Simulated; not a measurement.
# ScBi (Fm-3m): vibrational entropy S against temperature, fitted and tested on a withheld row

System: ScBi (Fm-3m), 1 Sc and 1 Bi in the cell. Cell as run: a = 4.201, b = 4.201, c = 4.201 Å, angles 60.0, 60.0, 60.0°, 2 atoms. From the study “ScBi (Fm-3m): phonons and vibrational spectra”.

Method: DFT PBEsol, scalar-relativistic, plane waves, PAW; PAW set soft_1. Settings shared by all rows: cutoff 420 eV, 12×12×12 k-mesh, 4×4×4 q-mesh, Methfessel-Paxton occupations, smearing width 0.2 eV, PAW set soft 1. Spin-orbit coupling is left out, which can matter for the heavy elements here. These are harmonic frequencies at zero temperature: anharmonic shifts, linewidths and thermal expansion are left out.

Harmonic thermodynamic functions per atom, from the density of states. Interpolated from a 4×4×4 q mesh.

The table, with one value held back:

```
temperature (K)  vibrational entropy S (J/mol-atom/K)
              0                                  0.00
             50                                  6.60
            100                                 16.70
            200                                 31.26
            300                                 40.80
            400                                 47.76
            500                                 53.23
            600                                 57.72
            700                                 61.54
            800                                 64.85
            900                                 67.77
           1000                                     ?
```

Fit the rows given and predict the vibrational entropy S at temperature = 1000 K.

**Law.** At high temperature the harmonic entropy is S = 3R [ln(T/θ₀) + 1] + b/T², with kθ₀ the geometric mean of ħω, so S − 3R ln T is a straight line in 1/T² (3R = 24.943 J/(mol K), T in K). Only rows from 300 K up are used. In symbols, S − 3R ln T = c0 + c1 (10⁴/T²), with vibrational entropy S in J/mol-atom/K.

**Fit.** Least squares on 7 rows: the means are 0.0413953 for 10⁴/T² and -101.777 for S − 3R ln T; the sums about the means are Sxx = 0.00744136 and Sxy = 0.0324757. So c1 = Sxy/Sxx = 4.3642 and c0 = -101.777 − c1 × 0.0413953 = -101.958.

```
temperature (K)    10⁴/T²  S − 3R ln T  computed     fit  computed − fit
            300   0.11111    -101.4717     40.80  40.799           0.001
            400    0.0625    -101.6875     47.76  47.762          -0.002
            500      0.04    -101.7835     53.23  53.230           0.000
            600  0.027778    -101.8412     57.72  57.724          -0.004
            700  0.020408    -101.8662     61.54  61.537           0.003
            800  0.015625    -101.8869     64.85  64.847           0.003
            900  0.012346    -101.9049     67.77  67.771          -0.001
```

The intercept is 3R (1 − ln θ₀), so θ₀ = exp(1 − c0/3R) = 162 K, or 113 cm⁻¹.

**Prediction.** At temperature = 1000 K, 10⁴/T² = 0.01, the fit gives S − 3R ln T = -101.9144, so the law predicts 70.389 J/mol-atom/K. The computed value is 70.39 J/mol-atom/K, within one unit of its last digit of the prediction. The row lies beyond the fitted rows, so this is an extrapolation.

Measured cost: 6.3 min on 4 threads of Arm Neoverse V1, shared host (DFPT phonons, PBEsol, ScBi, 2 atoms, k-mesh 12×12×12, cutoff 420 eV, q-mesh 4×4×4).

[Logs are printed without paths, hosts, clocks, repeated set-up lines and the standing remarks that a program may print on its own settings, such as how far it seeks lower states.]

[Hosts, paths, dates, database ids (printed as entryN), source tags and the programs' standing remarks are cut or masked in the printed files.]
